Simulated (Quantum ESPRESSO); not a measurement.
# Carriers in TiO2, part 2 of 7

Aim: where do the bands of TiO2 have their extrema, how heavy are electrons and holes, and what Seebeck coefficient follows?

Quantum ESPRESSO 7.5; DFT PBEsol, scalar-relativistic, plane waves, GBRV ultrasoft pseudopotentials.

So far, gap on the ground-state mesh (eV): step 2 (a first look on a coarse mesh) 1.40.

### 3. Relaxing the structure

Band edges move by tens of meV for each per cent of volume, so cell and ions are relaxed before anything is read from the bands.

Contents of relax.in:

```
 &control
    calculation='vc-relax',
    prefix='x',
    outdir='./tmp',
    pseudo_dir='./pseudo',
    tprnfor=.true.,
    tstress=.true.,
    forc_conv_thr=2.0d-05,
    etot_conv_thr=1.0d-07,
    nstep=40,
 /
 &system
    ibrav=0,
    nat=12,
    ntyp=2,
    ecutwfc=45.0,
    ecutrho=270.0,
    occupations='fixed',
    nbnd=50,
 /
 &electrons
    conv_thr=1.0d-11,
    mixing_beta=0.7,
    electron_maxstep=100,
 /
 &ions
 /
 &cell
    press_conv_thr=0.1,
 /
ATOMIC_SPECIES
 Ti     47.8670  Ti.upf
 O      15.9990  O.upf
CELL_PARAMETERS angstrom
     4.901934000    0.000000000    0.000000000
     0.000000000    4.901934000    0.000000000
     0.000000000    0.000000000    4.901934000
ATOMIC_POSITIONS crystal
 Ti     0.500000000   0.500000000   0.000000000
 Ti     0.500000000   0.000000000   0.500000000
 Ti     0.000000000   0.500000000   0.500000000
 Ti     0.000000000   0.000000000   0.000000000
 O      0.159131000   0.840869000   0.340869000
 O      0.840869000   0.340869000   0.159131000
 O      0.340869000   0.159131000   0.840869000
 O      0.659131000   0.659131000   0.659131000
 O      0.840869000   0.159131000   0.659131000
 O      0.159131000   0.659131000   0.840869000
 O      0.659131000   0.840869000   0.159131000
 O      0.340869000   0.340869000   0.340869000
K_POINTS automatic
 6 6 6 0 0 0
```

Launch:

```console
$ OMP_NUM_THREADS=1 mpirun -n 4 pw.x -nk 4 -in relax.in > relax.out
```

What it wrote:

```text
[banner, memory and clock lines left out]
Program PWSCF v.7.5

     Message from routine setup:
     using ibrav=0 with symmetry is DISCOURAGED, use correct ibrav instead

     G-vector sticks info

     bravais-lattice index     =            0
     lattice parameter (alat)  =       9.2633  a.u.
     unit-cell volume          =     794.8753 (a.u.)^3
     number of atoms/cell      =           12
     number of atomic types    =            2
     number of electrons       =        96.00
     number of Kohn-Sham states=           50
     kinetic-energy cutoff     =      45.0000  Ry
     charge density cutoff     =     270.0000  Ry
     scf convergence threshold =      1.0E-11
     mixing beta               =       0.7000
     number of iterations used =            8  plain     mixing
     energy convergence thresh.=      1.0E-07
     force convergence thresh. =      2.0E-05
     press convergence thresh. =      1.0E-01
     Exchange-correlation= SLA  PW   PSX  PSC
                           (   1   4  10   8   0   0   0)
     nstep                     =           40

     celldm(1)=   9.263313  celldm(2)=   0.000000  celldm(3)=   0.000000
     celldm(4)=   0.000000  celldm(5)=   0.000000  celldm(6)=   0.000000

     crystal axes: (cart. coord. in units of alat)
               a(1) = (   1.000000   0.000000   0.000000 )
               a(2) = (   0.000000   1.000000   0.000000 )
               a(3) = (   0.000000   0.000000   1.000000 )

     reciprocal axes: (cart. coord. in units 2 pi/alat)
               b(1) = (  1.000000  0.000000  0.000000 )
               b(2) = (  0.000000  1.000000  0.000000 )
               b(3) = (  0.000000  0.000000  1.000000 )

     PseudoPot. # 1 for Ti read from file:
     ./pseudo/Ti.upf
     Pseudo is Ultrasoft + core correction, Zval = 12.0
     Using radial grid of  851 points,  6 beta functions with:
                l(1) =   0
                l(2) =   0
                l(3) =   1
                l(4) =   1
                l(5) =   2
                l(6) =   2
     Q(r) pseudized with  6 coefficients,  rinner =    1.000   1.000   1.000
                                                       1.000   1.000

     PseudoPot. # 2 for O  read from file:
     ./pseudo/O.upf
     Pseudo is Ultrasoft + core correction, Zval =  6.0
     Using radial grid of  737 points,  5 beta functions with:
                l(1) =   0
                l(2) =   0
                l(3) =   1
                l(4) =   1
                l(5) =   2
     Q(r) pseudized with  8 coefficients,  rinner =    0.900   0.900   0.900
                                                       0.900   0.900

     atomic species   valence    mass     pseudopotential
     Ti               12.00    47.86700     Ti( 1.00)
     O                 6.00    15.99900     O ( 1.00)

     24 Sym. Ops., with inversion, found (18 have fractional translation)

   Cartesian axes

     site n.     atom                  positions (alat units)
         1        Ti     tau(   1) = (   0.5000000   0.5000000   0.0000000  )
         2        Ti     tau(   2) = (   0.5000000   0.0000000   0.5000000  )
         3        Ti     tau(   3) = (   0.0000000   0.5000000   0.5000000  )
         4        Ti     tau(   4) = (   0.0000000   0.0000000   0.0000000  )
         5        O      tau(   5) = (   0.1591310   0.8408690   0.3408690  )
         6        O      tau(   6) = (   0.8408690   0.3408690   0.1591310  )
         7        O      tau(   7) = (   0.3408690   0.1591310   0.8408690  )
         8        O      tau(   8) = (   0.6591310   0.6591310   0.6591310  )
         9        O      tau(   9) = (   0.8408690   0.1591310   0.6591310  )
        10        O      tau(  10) = (   0.1591310   0.6591310   0.8408690  )
        11        O      tau(  11) = (   0.6591310   0.8408690   0.1591310  )
        12        O      tau(  12) = (   0.3408690   0.3408690   0.3408690  )

     number of k points=    24
                       cart. coord. in units 2pi/alat
        k(    1) = (   0.0000000   0.0000000   0.0000000), wk =   0.0092593
        k(    2) = (   0.0000000   0.0000000   0.1666667), wk =   0.0555556
        k(    3) = (   0.0000000   0.0000000   0.3333333), wk =   0.0555556
        k(    4) = (   0.0000000   0.0000000  -0.5000000), wk =   0.0277778
        k(    5) = (   0.0000000   0.1666667   0.1666667), wk =   0.1111111
        k(    6) = (   0.0000000   0.1666667   0.3333333), wk =   0.1111111
        k(    7) = (   0.0000000   0.1666667  -0.5000000), wk =   0.0555556
        k(    8) = (   0.0000000   0.3333333   0.3333333), wk =   0.1111111
        k(    9) = (   0.0000000   0.3333333  -0.5000000), wk =   0.0555556
        k(   10) = (   0.0000000  -0.5000000  -0.5000000), wk =   0.0277778
        k(   11) = (   0.1666667   0.1666667   0.1666667), wk =   0.0740741
        k(   12) = (   0.1666667   0.1666667   0.3333333), wk =   0.2222222
        k(   13) = (   0.1666667   0.1666667  -0.5000000), wk =   0.1111111
        k(   14) = (   0.1666667   0.3333333   0.3333333), wk =   0.2222222
        k(   15) = (   0.1666667   0.3333333  -0.5000000), wk =   0.1111111
        k(   16) = (   0.1666667  -0.5000000  -0.5000000), wk =   0.0555556
        k(   17) = (   0.3333333   0.3333333   0.3333333), wk =   0.0740741
        k(   18) = (   0.3333333   0.3333333  -0.5000000), wk =   0.1111111
        k(   19) = (   0.3333333  -0.5000000  -0.5000000), wk =   0.0555556
        k(   20) = (  -0.5000000  -0.5000000  -0.5000000), wk =   0.0092593
        k(   21) = (   0.0000000   0.3333333   0.1666667), wk =   0.1111111
        k(   22) = (   0.0000000  -0.5000000   0.1666667), wk =   0.0555556
        k(   23) = (   0.0000000  -0.5000000   0.3333333), wk =   0.0555556
        k(   24) = (  -0.1666667  -0.5000000   0.3333333), wk =   0.1111111

     Dense  grid:    59589 G-vectors     FFT dimensions: (  50,  50,  50)

     Smooth grid:    32423 G-vectors     FFT dimensions: (  40,  40,  40)

     Check: negative core charge=   -0.000006

     Initial potential from superposition of free atoms

     starting charge      91.9998, renormalised to      96.0000

     negative rho (up, down):  5.559E-03 0.000E+00
     Starting wfcs are   72 randomized atomic wfcs

     per-process dynamical memory:    74.4 Mb

     Self-consistent Calculation

     iteration #  1     ecut=    45.00 Ry     beta= 0.70
     Davidson diagonalization with overlap
     ethr =  1.00E-02,  avg # of iterations =  2.0

     negative rho (up, down):  6.481E-03 0.000E+00

     total energy              =    -734.22793963 Ry
     estimated scf accuracy    <       2.68669189 Ry

[...]
per-process dynamical memory:   109.3 Mb

     Self-consistent Calculation

     iteration #  1     ecut=    45.00 Ry     beta= 0.70
     Davidson diagonalization with overlap
     ethr =  1.00E-06,  avg # of iterations =  2.0

     Threshold (ethr) on eigenvalues was too large:
     Diagonalizing with lowered threshold

     Davidson diagonalization with overlap
     ethr =  1.46E-12,  avg # of iterations =  7.5

     negative rho (up, down):  5.097E-03 0.000E+00

     total energy              =    -735.79940607 Ry
     estimated scf accuracy    <          3.1E-09 Ry

     iteration #  2     ecut=    45.00 Ry     beta= 0.70
     Davidson diagonalization with overlap
     ethr =  3.27E-12,  avg # of iterations =  2.0

     negative rho (up, down):  5.097E-03 0.000E+00

     total energy              =    -735.79940607 Ry
     estimated scf accuracy    <          1.5E-10 Ry

     iteration #  3     ecut=    45.00 Ry     beta= 0.70
     Davidson diagonalization with overlap
     ethr =  1.58E-13,  avg # of iterations =  5.0

     negative rho (up, down):  5.097E-03 0.000E+00

     total energy              =    -735.79940607 Ry
     estimated scf accuracy    <          3.1E-10 Ry

     iteration #  4     ecut=    45.00 Ry     beta= 0.70
     Davidson diagonalization with overlap
     ethr =  1.58E-13,  avg # of iterations =  4.8

     negative rho (up, down):  5.097E-03 0.000E+00

     total energy              =    -735.79940607 Ry
     estimated scf accuracy    <          2.7E-11 Ry

     iteration #  5     ecut=    45.00 Ry     beta= 0.70
     Davidson diagonalization with overlap
     ethr =  1.00E-13,  avg # of iterations =  1.8

     negative rho (up, down):  5.097E-03 0.000E+00

     total energy              =    -735.79940607 Ry
     estimated scf accuracy    <          1.6E-12 Ry

     iteration #  6     ecut=    45.00 Ry     beta= 0.70
     Davidson diagonalization with overlap
     ethr =  1.00E-13,  avg # of iterations =  1.0

     negative rho (up, down):  5.097E-03 0.000E+00

     End of self-consistent calculation

[...]
k = 0.0000 0.0000-0.5058 (  4068 PWs)   bands (ev):

[...]
k = 0.0000 0.1686 0.1686 (  4046 PWs)   bands (ev):

[...]
k = 0.0000 0.1686 0.3372 (  4059 PWs)   bands (ev):

[...]
k = 0.0000 0.1686-0.5058 (  4044 PWs)   bands (ev):

[...]
k = 0.0000 0.3372 0.3372 (  4052 PWs)   bands (ev):

[...]
k = 0.0000 0.3372-0.5058 (  4066 PWs)   bands (ev):

[...]
k = 0.0000-0.5058-0.5058 (  4076 PWs)   bands (ev):

[...]
k = 0.1686 0.1686 0.1686 (  4025 PWs)   bands (ev):

[...]
k = 0.1686 0.1686 0.3372 (  4047 PWs)   bands (ev):

[...]
k = 0.1686 0.1686-0.5058 (  4062 PWs)   bands (ev):

[...]
k = 0.1686 0.3372 0.3372 (  4048 PWs)   bands (ev):

[...]
k = 0.1686 0.3372-0.5058 (  4066 PWs)   bands (ev):

[...]
k = 0.1686-0.5058-0.5058 (  4052 PWs)   bands (ev):

[...]
k = 0.3372 0.3372 0.3372 (  4032 PWs)   bands (ev):

[...]
12.5570  12.5570

          k = 0.3372 0.3372-0.5058 (  4066 PWs)   bands (ev):

[...]
12.5254  12.5254

          k = 0.3372-0.5058-0.5058 (  4048 PWs)   bands (ev):

[...]
12.5223  12.5223

          k =-0.5058-0.5058-0.5058 (  4032 PWs)   bands (ev):

[...]
12.3158  12.3158

          k = 0.0000 0.3372 0.1686 (  4059 PWs)   bands (ev):

[...]
12.8089  12.9472

          k = 0.0000-0.5058 0.1686 (  4044 PWs)   bands (ev):

[...]
12.9223  12.9223

          k = 0.0000-0.5058 0.3372 (  4066 PWs)   bands (ev):

[...]
7.2040   7.2040   7.4857   7.4857   7.9065   7.9065   8.3974   8.3974
     8.8417   8.8417   9.3963   9.3963   9.9489   9.9489  10.2569  10.2569
    12.8000  12.8000

          k =-0.1686-0.5058 0.3372 (  4066 PWs)   bands (ev):

   -46.0506 -46.0506 -46.0446 -46.0446 -22.5243 -22.5243 -22.5025 -22.5025
   -22.4153 -22.4153 -22.3755 -22.3755 -22.3400 -22.3400 -22.3105 -22.3105
    -6.6080  -6.6080  -6.1175  -6.1175  -5.8315  -5.8315  -5.5851  -5.5851
     5.6576   5.6576   5.8552   5.8552   6.2336   6.2336   6.4738   6.4738
     7.2412   7.2412   7.5720   7.5720   8.1179   8.1179   8.4391   8.4391
     8.7997   8.7997   9.3773   9.3773   9.9082   9.9082  10.1381  10.1381
    12.7059  12.7059

     highest occupied, lowest unoccupied level (ev):    10.8677   12.3158

!    total energy              =    -735.79940607 Ry
     estimated scf accuracy    <          3.2E-14 Ry

     The total energy is the sum of the following terms:
     one-electron contribution =    -183.74368600 Ry
     hartree contribution      =     144.33689387 Ry
     xc contribution           =    -129.09175526 Ry
     ewald contribution        =    -567.30085868 Ry

     convergence has been achieved in   6 iterations

     negative rho (up, down):  5.097E-03 0.000E+00

     Forces acting on atoms (cartesian axes, Ry/au):

[...]
atom    5 type  2   force =    -0.00004148    0.00004148    0.00004148
     atom    6 type  2   force =     0.00004148    0.00004148   -0.00004148
     atom    7 type  2   force =     0.00004148   -0.00004148    0.00004148
     atom    8 type  2   force =    -0.00004148   -0.00004148   -0.00004148
     atom    9 type  2   force =     0.00004148   -0.00004148   -0.00004148
     atom   10 type  2   force =    -0.00004148   -0.00004148    0.00004148
     atom   11 type  2   force =    -0.00004148    0.00004148   -0.00004148
     atom   12 type  2   force =     0.00004148    0.00004148    0.00004148

     Total force =     0.000203     Total SCF correction =     0.000000

     Computing stress (Cartesian axis) and pressure

     negative rho (up, down):  5.097E-03 0.000E+00
          total   stress  (Ry/bohr**3)                   (kbar)     P=       -0.01
  -0.00000005   0.00000000   0.00000000           -0.01        0.00        0.00
   0.00000000  -0.00000005   0.00000000            0.00       -0.01        0.00
   0.00000000   0.00000000  -0.00000005            0.00        0.00       -0.01

     Message from routine bfgs:
     history already reset at previous step: exiting
     Energy error            =      4.7E-08 Ry
     Gradient error          =      4.1E-05 Ry/Bohr
     Cell gradient error     =      7.1E-03 kbar

     bfgs failed after   6 scf cycles and   5 bfgs steps, convergence not achieved
     (criteria: energy <  1.0E-07 Ry, force <  2.0E-05 Ry/Bohr, cell <  1.0E-01 kbar)

     End of BFGS Geometry Optimization

     Final enthalpy           =    -735.7994060662 Ry

     File ./tmp/x.bfgs deleted, as requested
Begin final coordinates
     new unit-cell volume =    767.87165 a.u.^3 (   113.78684 Ang^3 )
     density =      4.66201 g/cm^3

CELL_PARAMETERS (angstrom)
   4.845783554   0.000000000   0.000000000
   0.000000000   4.845783554   0.000000000
   0.000000000   0.000000000   4.845783554

ATOMIC_POSITIONS (crystal)
[...]
O                0.1591817820        0.8408182180        0.3408182180
O                0.8408182180        0.3408182180        0.1591817820
O                0.3408182180        0.1591817820        0.8408182180
O                0.6591817820        0.6591817820        0.6591817820
O                0.8408182180        0.1591817820        0.6591817820
O                0.1591817820        0.6591817820        0.8408182180
O                0.6591817820        0.8408182180        0.1591817820
O                0.3408182180        0.3408182180        0.3408182180
End final coordinates

     Writing config-only to output data dir ./tmp/x.save/ :
     XML data file

     XML data file, charge density, pseudopotentials, collected wavefunctions
```

The job ended after 4.3 min (4 MPI ranks of Arm Neoverse V1, shared host; peak memory 0.17 GiB; 17 min of CPU time).

The steps of the relaxation:

```
step  energy less that of the first step (eV)  largest force (eV/Å)  volume (Å³)
   1                                   0.0000                0.0374       117.79
   2                                  -0.1016                0.0135       112.77
   3                                  -0.1092                0.0018       113.85
   4                                  -0.1092                0.0022       113.79
   5                                  -0.1092                0.0020       113.79
   6                                  -0.1092                0.0018       113.79
```

```csv
"conventional cell, symmetrised",before,after,change
a (Å),4.902,4.846,-1.1 %
b (Å),4.902,4.846,-1.1 %
c (Å),4.902,4.846,-1.1 %
volume (Å³/atom),9.82,9.48,-3.4 %
```

The relaxed structure:

```cif
data_structure
_symmetry_space_group_name_H-M 'P 1'
_symmetry_Int_Tables_number 1
_cell_length_a 4.8458
_cell_length_b 4.8458
_cell_length_c 4.8458
_cell_angle_alpha 90.000
_cell_angle_beta 90.000
_cell_angle_gamma 90.000
_cell_volume 113.79
loop_
_atom_site_label
_atom_site_type_symbol
_atom_site_fract_x
_atom_site_fract_y
_atom_site_fract_z
_atom_site_occupancy
Ti1 Ti 0.50000 0.50000 0.00000 1
Ti2 Ti 0.50000 0.00000 0.50000 1
Ti3 Ti 0.00000 0.50000 0.50000 1
Ti4 Ti 0.00000 0.00000 0.00000 1
O5 O 0.15918 0.84082 0.34082 1
O6 O 0.84082 0.34082 0.15918 1
O7 O 0.34082 0.15918 0.84082 1
O8 O 0.65918 0.65918 0.65918 1
O9 O 0.84082 0.15918 0.65918 1
O10 O 0.15918 0.65918 0.84082 1
O11 O 0.65918 0.84082 0.15918 1
O12 O 0.34082 0.34082 0.34082 1
```

This step gave:

- free energy: -10011.0609 eV
- energy per atom: -834.2551 eV
- volume per atom: 9.482 Å³
- pressure: -0.001 GPa
- gap on the ground-state mesh: 1.448 eV

The relaxation ends with a largest force of 0.0018 eV/Å.

(Part 2 of 7 ends here.)

[Launcher and loader lines and one remark on files are left out of these logs.]

[Logs are printed without paths, hosts, clocks, repeated set-up lines and the standing remarks that a program may print on its own settings, such as how far it seeks lower states.]

[Hosts, paths, dates, database ids (printed as entryN), source tags and the programs' standing remarks are cut or masked in the printed files.]
